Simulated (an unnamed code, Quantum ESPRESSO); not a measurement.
# Angle-resolved view of the (100) face of CsCl-type LaMg (slab La2Mg3), part 2 of 3

Aim: the bands that angle-resolved photoemission would see on the (100) face of CsCl-type LaMg (slab La2Mg3), and the vacuum level. Spin–orbit coupling is left out of the bands unless a step names it.

The unnamed code and Quantum ESPRESSO 7.5; DFT, LDA+U, plane-wave PAW, default files, scalar-relativistic.

So far, work function, upper face (eV): step 3 (relaxing the atoms) 3.58.

### 4. Layer-resolved bands, DOS and potential

The main run: bands along the zone's path, each state's share in the top and middle regions, the DOS and the planar potential.

Input file input.yaml:

```yaml
crystal:
  lattice:
    - [3.965, 0.0, 0.0]
    - [0.0, 3.965, 0.0]
    - [0.0, 0.0, 21.93]
  atoms:
    - { symbol: Mg, position: [1.0, 1.0, 0.6747382095] }
    - { symbol: La, position: [0.5, 0.5, 0.587155482] }
    - { symbol: Mg, position: [1.0, 1.0, 0.5] }
    - { symbol: La, position: [0.5, 0.5, 0.412844518] }
    - { symbol: Mg, position: [1.0, 1.0, 0.3252617905] }
kpoints:
  mp_grid: { grid: [10, 10, 1] }
scf:
  occupations: { method: fermi_dirac, width: 0.05 }
  n_extra_bands: 11
hamiltonian:
  xc: lda
  pseudopotentials: { kind: paw }
  hubbard: [{ species: La, l: f, u_eff: 6 }]
output:
  forces: true
  write_potential: true
  volumetric_format: []
  efg: { contact_densities: true }
  dos:
    projected: true
    de: 0.05
    e_range: [-30, 12]
    method: { smearing: { sigma: 0.15, scheme: gaussian } }
  eigenstates:
    kpoints:
      - [0.5, 0.5, 0.0]
      - [0.475, 0.475, 0.0]
      - [0.45, 0.45, 0.0]
      - [0.425, 0.425, 0.0]
      - [0.4, 0.4, 0.0]
      - [0.375, 0.375, 0.0]
      # [... 40 more points ...]
      - [0.5, 0.42857143, 0.0]
      - [0.5, 0.46428571, 0.0]
    e_range: [-8.0, 4.0]
    unfold:
      supercell_matrix: [[1, 0, 0], [0, 1, 0], [0, 0, 1]]
      layers:
        axis: 3
        edges: [0.142863, 0.434633, 0.434733, 0.565266, 0.565366, 0.857136]
```

Launch:

```bash
> dft run input.yaml --threads 4 --pin off --max-ram 12288MiB --backend cpu --events-out ev --progress --plain --runs-dir out
```

Numbers of over 12 decimals in the logs are rounded to 6 here.

The program printed:

```text
[...]
Crystal: 5 atoms, lattice volume = 344.766 Å³
Basis set: ecut = 420 eV, 6793 PW (Γ)
Bands: 37, of which v1, the nominal top of the filled ones, is band 26 counted from 1 (25 counted from 0)
Symmetry: 16 space group operations
[...]
k-points: 21 of 100
[...]
SCF iter   1: F=—  HF=-17857.395511 eV  |F-HF|=—  |Δ(HF+E_count)|=         —  Δρ=1.75e-2  dr2=1.40e1  ethr=3.10e-3  ⟨swp⟩=14.9  Hψ=4502  notcnv=0  defer=16
[...]
SCF iter   8: F=-17855.363634 eV  HF=-17855.363634 eV  |F-HF|=8.33e-8  |Δ(HF+E_count)|=   1.16e-8  Δρ=4.17e-6  dr2=7.55e-8  ethr=1.92e-10  ⟨swp⟩=50.4  Hψ=8501  notcnv=0
the search or the solves at the SCF's close seem to have found levels that the self-consistency loop had missed (the run counts 1). By its estimate they hold under 1e-12 electrons; where the run keeps them, the occupations were computed again with them
SCF 1 converged in 8 iterations: F = -17855.363634 eV  dr2 = 7.55e-8
[...]
SCF converged after 8 iterations
Free energy (F): -17855.363634 eV
[...]
Internal energy: -17855.330817 eV  (E = F + TS)
E sigma→0 (E₀):  -17855.347225 eV
Entropy (-TS):   -0.032817 eV (-6.563 meV/atom)
Fermi energy:    1.350996 eV
[...]
--- Forces (eV/Å), atoms counted from 1 ---
  atom   1  Mg     0.00000000     0.00000000    -0.00951140
  atom   2  La     0.00000000     0.00000000     0.02295958
  atom   3  Mg     0.00000000     0.00000000     0.00000000
  atom   4  La     0.00000000     0.00000000    -0.02295958
  atom   5  Mg    -0.00000000     0.00000000     0.00951140
  max |Σ_I F_I| component: 3.47e-18 eV/Å
[...]
atom   1  Mg V_zz =    +0.551007   η = 0.0000   by run symmetry: allowed
            electrostatic potential = -1094.361470 V   contact ρ = 7721.597470 e/Å³
  atom   2  La V_zz =    +1.520136   η = 0.0000   by run symmetry: allowed
            electrostatic potential = -9863.750563 V   contact ρ = 2238477.804340 e/Å³
  atom   3  Mg V_zz =    -0.125228   η = 0.0000   by run symmetry: allowed
            electrostatic potential = -1095.211321 V   contact ρ = 7720.050960 e/Å³
  atom   4  La V_zz =    +1.520136   η = 0.0000   by run symmetry: allowed
            electrostatic potential = -9863.750563 V   contact ρ = 2238477.804340 e/Å³
  atom   5  Mg V_zz =    +0.551007   η = 0.0000   by run symmetry: allowed
            electrostatic potential = -1094.361470 V   contact ρ = 7721.597470 e/Å³
--- Band table (eV; the first three rows and the last of 21) ---
  k-point 0: bands = [... 22 lower, -0.9988, 0.0304, 0.8006, 0.8376, 1.2640, 2.8456, 2.8456, 3.1971, ... 7 higher]
  k-point 1: bands = [... 22 lower, -0.9918, 0.1412, 0.8396, 0.9249, 1.3512, 2.5127, 2.8946, 3.3927, ... 7 higher]
  k-point 2: bands = [... 22 lower, -1.0008, 0.4319, 0.9116, 1.1098, 1.5360, 2.1548, 2.8849, 3.0268, ... 7 higher]
  k-point 20: bands = [... 22 lower, 0.1342, 0.1342, 1.3014, 1.3014, 1.8637, 2.1776, 2.4149, 2.4149, ... 7 higher]
Occupation matrices written to <dir>
```

Elapsed: 12 s, on 4 threads of Intel Xeon Platinum 8488C (Sapphire Rapids), shared host; peak memory 1.3 GiB; 44 s of CPU time.

This step gave:

```yaml
free_energy: -17855.3636 eV
energy_at_zero_smearing: -17855.3472 eV
smearing_term_ts: 0.03282 eV
fermi_energy: 1.351 eV
share_of_occupied_states_in_no_projected_shell: 0.0272 of the occupied states in the window
dos_at_the_fermi_level: 4.396 states/eV/cell
work_function_upper_face: 3.612 eV
work_function_lower_face: 3.612 eV
```

A(k,E), total over k along the path and E. Zero: Fermi level.

Ten even steps from '0' (0.01 eV⁻¹) to '9' (4.85 eV⁻¹), each cell a mean:
```
568324443244345555433332367765
223874335776667864211137963322
236874236986566699987798689632
344478898435755656667732233543
776445654453233333467644433467
642245654310001234467897543346
665333455432223445543346423566
235657876666666665311012687532
223442112332223333443232234322
444210000122332100023222322344
223443211111111000015887655322
222333332222222233464333433222
222123232100000123332111001222
000000222221112222100000000000
000000002212221221000000000000
000000000122222100000000000000
000000000000000000000000000000
000000000000000000000000000000
000000000000000000000000000000
000000000000000000000000000000
000000000000000000000000000000
000000000000000000000000000000
```
Columns: k along the path (Å⁻¹) from 0 to 2.71; rows upwards: E (eV) from -7.7 to 3.39.

A(k,E), top over k along the path and E. Zero: Fermi level.

Ten even steps from '_' (0.00 eV⁻¹) to '@' (1.92 eV⁻¹), each cell a mean:
```
==**##::::======--::====::--++++++++==------::..--++####**==
::::--####==----++####******##%%**==::......::**%%**----::::
--==**%%##==::::**%%##**++******@@@@@@%%****@@##**%%@@**==--
========**%%##%%##--::==++========++****####--..::----======
****++==--++**++------::..::::::::----++****======------++**
++--::::==++**++==::..______..::------++**##%%**==--------++
++**++--------++====--::::::--====++++==------++--::--++**++
----++++==++**++++++++++++++++++++++--....__..::**%%##++----
....::----......::--::::::::::----::--==--------::::::::....
::::::::..________..::::--::::..______::::::::::::....::::::
::::--====--....______......__________..++######**++++--::::
::::::::::==--::::::::::::::::::::--==++==::::::::::::::::::
::::......::::--::..__________..::----....____________..::::
____________..::::--::::....::--::::..______________________
________________......::::::......__________________________
__________________....::::::::..____________________________
____________________________________________________________
____________________________________________________________
____________________________________________________________
____________________________________________________________
____________________________________________________________
____________________________________________________________
```
Columns: k along the path (Å⁻¹) from 0 to 2.71; rows upwards: E (eV) from -7.7 to 3.39.

A(k,E), middle over k along the path and E. Zero: Fermi level.

Values in eV⁻¹, 12 rows by 16 columns, each cell a mean:
```
0.51 0.82 0.54 0.34 0.39 0.52 0.49 0.56 0.60 0.45 0.32 0.32 0.54 0.82 0.79 0.51
0.27 0.53 0.83 0.71 0.80 0.74 0.65 0.72 0.90 0.96 0.84 0.83 0.71 0.63 0.59 0.27
0.86 0.71 0.64 0.73 0.71 0.84 0.77 0.76 0.69 0.74 1.00 1.03 0.66 0.60 0.65 0.86
0.70 0.47 0.35 0.80 0.85 0.40 0.29 0.33 0.50 0.55 0.53 0.55 0.82 0.53 0.55 0.71
0.64 0.81 1.04 0.68 0.48 0.61 0.62 0.62 0.60 0.61 0.36 0.17 0.21 0.75 0.79 0.64
0.68 0.65 0.41 0.23 0.15 0.17 0.22 0.20 0.13 0.11 0.31 0.62 0.64 0.53 0.64 0.68
0.42 0.44 0.52 0.38 0.30 0.28 0.27 0.28 0.32 0.44 0.78 0.69 0.67 0.59 0.44 0.42
0.06 0.05 0.08 0.33 0.37 0.14 0.11 0.12 0.27 0.41 0.12 0.07 0.06 0.05 0.05 0.06
0.02 0.02 0.02 0.03 0.14 0.38 0.39 0.39 0.25 0.04 0.02 0.02 0.02 0.02 0.02 0.02
0.01 0.01 0.01 0.01 0.02 0.03 0.04 0.04 0.02 0.01 0.01 0.01 0.01 0.01 0.01 0.01
0.01 0.01 0.01 0.01 0.01 0.01 0.01 0.01 0.01 0.01 0.01 0.01 0.01 0.01 0.01 0.01
0.00 0.00 0.00 0.00 0.01 0.01 0.01 0.01 0.01 0.00 0.00 0.00 0.00 0.00 0.00 0.00
```
Columns: k along the path (Å⁻¹) from 0 to 2.71; rows upwards: E (eV) from -7.7 to 3.39.

Peaks of A(k,E) at the labelled points: for each region the eleven nearest the zero at most, each over 6 % of that point's highest, and the highest may be left out; weight and spread sum the levels within three half widths or 0.3 eV, so near peaks share levels. Peaks of the spectral function, the first 40 of 81 rows:

```csv
point,weight on,E (eV),A (1/eV),weight near the peak,rms spread of levels (eV)
M,total,-2.8,2.299,1,0
M,total,-2.16,2.382,1,0
M,total,-1.22,4.443,2,0
M,total,-0.04,4.631,2,0
M,total,0.52,3.208,2,0.157
M,total,1.06,5.272,3,0.112
M,total,1.7,2.623,1,0
M,total,2.42,2.451,1,0
M,top,-2.8,0.745,0.32,0
M,top,-2.16,0.959,0.417,0
M,top,-1.22,0.968,0.419,0
M,top,-0.04,1.969,0.874,0
M,top,0.54,0.934,0.6,0.154
M,top,1.06,1.905,1.08,0.111
M,top,1.7,1.113,0.437,0
M,top,2.42,1.081,0.452,0
M,middle,-2.8,0.807,0.359,0
M,middle,-2.16,0.462,0.166,0
M,middle,-1.22,2.504,1.16,0
M,middle,-0.04,0.692,0.25,0
M,middle,0.52,1.342,0.8,0.151
M,middle,1.04,1.461,0.839,0.113
M,middle,1.7,0.396,0.125,0
M,middle,2.42,0.289,0.097,0
Γ,total,-4.56,2.212,1,0
Γ,total,-3.74,2.245,1,0
Γ,total,-2.34,2.251,1,0
Γ,total,-1.32,2.393,1,0
Γ,total,-0.52,4.536,3,0.21
Γ,total,-0.1,2.696,2,0.213
Γ,total,1.5,4.829,3,0.166
Γ,total,1.84,3.326,4,0.297
Γ,total,2.22,3.169,4,0.335
Γ,total,2.64,4.808,3,0.205
Γ,top,-4.56,0.636,0.281,0
Γ,top,-3.74,1.014,0.46,0
Γ,top,-2.34,0.78,0.344,0
Γ,top,-1.32,0.944,0.4,0
Γ,top,-0.52,1.574,1.099,0.216
Γ,top,-0.1,1.075,0.775,0.213
```

The DOS has structure finer than the step of the table below, so its rows give means over 1 eV, whole bins alone (the curve runs from -18.9 to 3.42 eV). Peaks (eV: height): total -16.6: 20.0, -2.3: 5.11, -0.3: 7.36, 2.1: 9.70; La 5d -2.1: 1.96, -0.3: 5.49, 1.2: 4.83, 2.1: 4.90; Mg 3s -2.3: 2.94, -0.5: 0.503, 2.1: 1.33; La 6s -3.5: 0.648, -2.8: 0.689, -0.6: 0.868, 2.2: 0.560; Mg 3p* -0.2: 0.593, 0.7: 0.695, 2.1: 1.57.

* holds the states left over by the projection beside any projected weight of its own, shared among the starred shells. DOS against E, zero at the Fermi level; means over each step; 7 of 8 lines; values in states/eV/cell:

```csv
E (eV),total,La 5d,Mg 3s,La 6s,Mg 3p*,La 6p*,La 4f
-18,0,0,0,0,0,0,0
-17,9.55,0.0615,0.0836,0.0363,3.7e-5,0,0.00157
-16,2.45,0.0104,0.00320,0.00576,4.7e-6,0,4.5e-4
-15,0,0,0,0,0,0,0
-14,0,0,0,0,0,0,0
-13,0,0,0,0,0,0,0
-12,0,0,0,0,0,0,0
-11,0,0,0,0,0,0,0
-10,0,0,0,0,0,0,0
-9,0,0,0,0,0,0,0
-8,0,0,0,0,0,0,0
-7,0,0,0,0,0,0,0
-6,0,0,0,0,0,0,0
-5,0.0428,2.4e-4,0.0149,0.0272,1.3e-4,3.9e-4,0
-4,0.630,0.0155,0.253,0.346,0.00187,0.0143,1.1e-4
-3,2.12,0.542,0.966,0.539,0.00856,0.0578,0.00249
-2,3.23,1.34,1.57,0.213,0.0318,0.0687,0.00844
-1,2.67,1.66,0.285,0.502,0.110,0.0929,0.0132
0,5.63,4.13,0.202,0.326,0.533,0.387,0.0476
1,4.63,3.05,0.396,0.169,0.548,0.384,0.0889
2,6.77,3.60,0.755,0.453,1.06,0.718,0.190
```

Sums over each group's atoms; a table of it gives point samples, which can step over narrow peaks. DOS of the group against E, zero at the Fermi level; 7 of 11 lines; values in states/eV:

```csv
E (eV),layer 2: La 5d,other layers: La 5d,layer 1: Mg 3s,other layers: Mg 3s,layer 2: La 6s,other layers: La 6s,layer 3: Mg 3s
-18,0,0,0,0,0,0,0
-17,0.0245,0.0245,0.0302,0.0302,0.0136,0.0136,0.0794
-16,7.0e-6,7.0e-6,0,0,2.8e-6,2.8e-6,0
-15,0,0,0,0,0,0,0
-14,0,0,0,0,0,0,0
-13,0,0,0,0,0,0,0
-12,0,0,0,0,0,0,0
-11,0,0,0,0,0,0,0
-10,0,0,0,0,0,0,0
-9,0,0,0,0,0,0,0
-8,0,0,0,0,0,0,0
-7,0,0,0,0,0,0,0
-6,0,0,0,0,0,0,0
-5,3.2e-6,3.2e-6,8.5e-5,8.5e-5,3.5e-4,3.5e-4,2.0e-4
-4,0.00487,0.00487,0.0579,0.0579,0.187,0.187,0.137
-3,0.112,0.112,0.192,0.192,0.211,0.211,0.223
-2,0.898,0.898,0.794,0.794,0.106,0.106,0.159
-1,0.819,0.819,0.145,0.145,0.291,0.291,0.0857
0,1.79,1.79,0.0370,0.0370,0.124,0.124,0.0265
1,1.16,1.16,0.123,0.123,0.0514,0.0514,0.0256
2,2.19,2.19,0.401,0.401,0.229,0.229,0.198
3,1.29,1.29,0.0680,0.0680,0.118,0.118,0.0460
```

Simulated valence spectra by photon energy, shown to 13 eV, since a deeper line would dwarf them at some energies; the 100 % can be that line's tail at the edge; this run's widths, added to any smearing of the DOS itself: Gaussian 0.2 eV, Lorentzian 0.1 eV plus 0.08 an eV of depth. Table of intensity by binding energy, zero at the Fermi level; values in % of the maximum within 13 eV:

```csv
binding energy (eV),21.2 eV,150 eV,600 eV,1486.7 eV,5950 eV
-1.0,1.15,1.73,1.50,1.64,2.42
-0.5,2.90,3.56,3.28,3.43,4.26
0.0,47.3,46.7,47.1,47.1,46.7
0.5,82.7,84.1,83.8,84.3,87.8
1.0,33.9,39.1,36.3,36.9,42.3
1.5,16.3,22.0,18.4,18.6,21.1
2.0,32.4,63.3,41.0,40.0,44.0
2.5,29.2,63.2,39.6,38.8,45.6
3.0,10.0,28.4,16.2,16.3,24.2
3.5,3.33,17.3,8.15,8.57,16.5
4.0,1.43,9.30,4.44,4.91,10.7
4.5,0.754,5.14,2.63,3.06,6.98
5.0,0.439,2.38,1.47,1.82,4.10
5.5,0.304,1.71,1.18,1.55,3.58
6.0,0.228,1.51,1.10,1.49,3.59
6.5,0.179,1.45,1.09,1.52,3.76
7.0,0.144,1.46,1.12,1.60,4.03
7.5,0.119,1.52,1.19,1.72,4.39
8.0,0.100,1.62,1.28,1.87,4.84
8.5,0.0857,1.76,1.40,2.07,5.39
9.0,0.0741,1.94,1.56,2.31,6.06
9.5,0.0647,2.17,1.75,2.62,6.89
10.0,0.0570,2.47,2.00,2.99,7.92
10.5,0.0507,2.84,2.31,3.47,9.21
11.0,0.0453,3.33,2.71,4.08,10.9
11.5,-,3.97,3.23,4.88,13.0
12.0,-,4.81,3.92,5.94,15.8
12.5,-,5.98,4.88,7.39,19.8
```

Maxima picked by a test of local sharpness, so broad peaks and shoulders can be missing; peaks within 0.45 eV of a curve's cut are left out. Valence peaks, by row:

```csv
photon energy (eV),binding energy (eV),height (% of the maximum within 13 eV),main shell,its share (%)
21.2,2.15,34.54,La 5d,94.82
21.2,0.3,100,La 5d,99.2
150,16.7,190.6,La 5p,99.06
150,2.25,74.86,Mg 3s,66.04
150,0.3,100,La 5d,50.22
600,16.7,155.8,La 5p,99.37
600,2.2,45.5,La 5d,64.85
600,0.3,100,La 5d,90.04
1487,16.7,236.6,La 5p,99.6
1487,2.2,44.11,La 5d,68.81
1487,0.3,100,La 5d,92.63
5950,16.7,634.4,La 5p,99.82
5950,2.25,49.61,La 5d,54.71
5950,0.3,100,La 5d,84.06
```

The planar mean, electrostatic potential oscillates, so the rows of the table below give means over windows of 2.34 Å about each position, cut where the curve ends. Its maxima inside the range that stand out by 2 % of the span (Å: eV): 7.9: -1.93, 10.2: -1.71, 11.7: -1.71, 14.0: -1.93. Its minima: 7.2: -5.54, 9.1: -8.80, 11.0: -5.37, 12.9: -8.80, 14.8: -5.54.

From the Fermi level. Planar mean, electrostatic potential against z; means over each step:

```csv
z (Å),"planar mean, electrostatic potential (eV)"
1.17,3.61
3.51,3.59
5.85,1.35
8.19,-5.57
10.53,-4.00
12.87,-5.90
15.21,-1.35
17.55,3.49
19.89,3.61
```

Shapes are the site's partial DOS without matrix elements, which overweights lines from ligand s bands. The intensity, Mg L2,3 by emission energy less the core level's binding energy, zero at the Fermi level; read off at these points:

emission energy less the core level's binding energy (eV), intensity, Mg L2,3 (% of the unpolarised maximum) and a bar:
```
   -18.50        0.4 
   -18.00        0.7 
   -17.50        1.4 
   -17.00        2.0 #
   -16.50        1.8 #
   -16.00        1.1 
   -15.50        0.6 
   -15.00        0.4 
   -14.50        0.2 
   -14.00        0.2 
   -13.50        0.1 
   -13.00        0.1 
   -12.50        0.1 
   -12.00        0.1 
   -11.50        0.1 
   -11.00        0.1 
   -10.50        0.1 
   -10.00        0.1 
    -9.50        0.1 
    -9.00        0.2 
    -8.50        0.2 
    -8.00        0.2 
    -7.50        0.3 
    -7.00        0.4 
    -6.50        0.5 
    -6.00        0.7 
    -5.50        1.1 
    -5.00        2.8 #
    -4.50        7.5 ##
    -4.00       15.9 #####
    -3.50       29.7 #########
    -3.00       56.0 #################
    -2.50       95.0 #############################
    -2.38       99.4 ##############################
    -2.00       82.7 #########################
    -1.50       34.3 ##########
    -1.00       20.8 ######
    -0.50       19.3 ######
     0.00        9.4 ###
     0.50        1.7 
     1.00        0.6
```

Sums over each group's atoms; left-over states aren't shared out by site. Site centres, by row:

```csv
group,element,shell,occupied states,centre of occupied part (eV),centre up to the window's top (eV)
layer 1,Mg,3s,1.196,-2.486,-1.115
layer 2,La,6s,0.9639,-2.479,-1.061
layer 2,La,5p,5.894,-16.69,-16.69
layer 2,La,5d,3.038,-1.248,0.5392
layer 2,La,4f,0.02575,-1.462,2.176
layer 3,Mg,3s,0.9323,-3.285,-1.941
other layers,La,6s,0.9639,-2.479,-1.061
other layers,La,5p,5.894,-16.69,-16.69
other layers,La,5d,3.038,-1.248,0.5392
other layers,La,4f,0.02575,-1.462,2.176
other layers,Mg,3s,1.196,-2.486,-1.115
```

The spectra weight each projected shell by its atomic cross section (Dirac–Hartree–Slater) and angular factor, for linear light with the analyser at 54.7° from the polarisation. Broadening, on top of any smearing of the DOS itself: a Gaussian of 0.2 eV and a Lorentzian of 0.1 eV plus 0.08 times the binding energy (full widths), Fermi edge at 300 K. Each atom is damped by exp[−depth/(λ cos θ)], θ = 60° from the normal, λ from the universal curve. Curves are cut 10 eV under the photon energy, above any shell that the free atom's threshold puts out of reach, or at the lower edge of the window: 11.2 eV at 21.2 eV, 18.9 eV at 150 eV, 18.9 eV at 600 eV, 18.9 eV at 1486.7 eV and 18.9 eV at 5950 eV. A star in tables and legends marks shells that hold the states left over by the projection (2.7 % of the filled ones), a stand-in for orbitals that the files don't project on. Dipole terms alone, which is rough above 3 keV; no background, satellites or final-state effects.

Share of each shell in the spectrum's area (%), by photon energy:

```csv
shell,21.2 eV,150 eV,600 eV,1486.7 eV,5950 eV
Mg 3s,2.1,12.4,4.4,2.7,1.5
La 6s,0.2,2.0,1.3,1.3,2.1
La 5p,0.0,69.3,70.4,78.5,89.7
La 5d,97.3,10.3,22.8,17.2,6.6
La 4f,0.1,5.3,0.9,0.2,0.0
```

(Part 2 of 3 ends here.)

[Logs are printed without paths, hosts, clocks, repeated set-up lines and the standing remarks that a program may print on its own settings, such as how far it seeks lower states.]

[Hosts, paths, dates, database ids (printed as entryN), source tags and the programs' standing remarks are cut or masked in the printed files.]

[Maps of the electrostatic potential energy from the unnamed code leave out the sawtooth potential of an applied field or a dipole correction, so their vacuum need not be flat; work functions include it.]
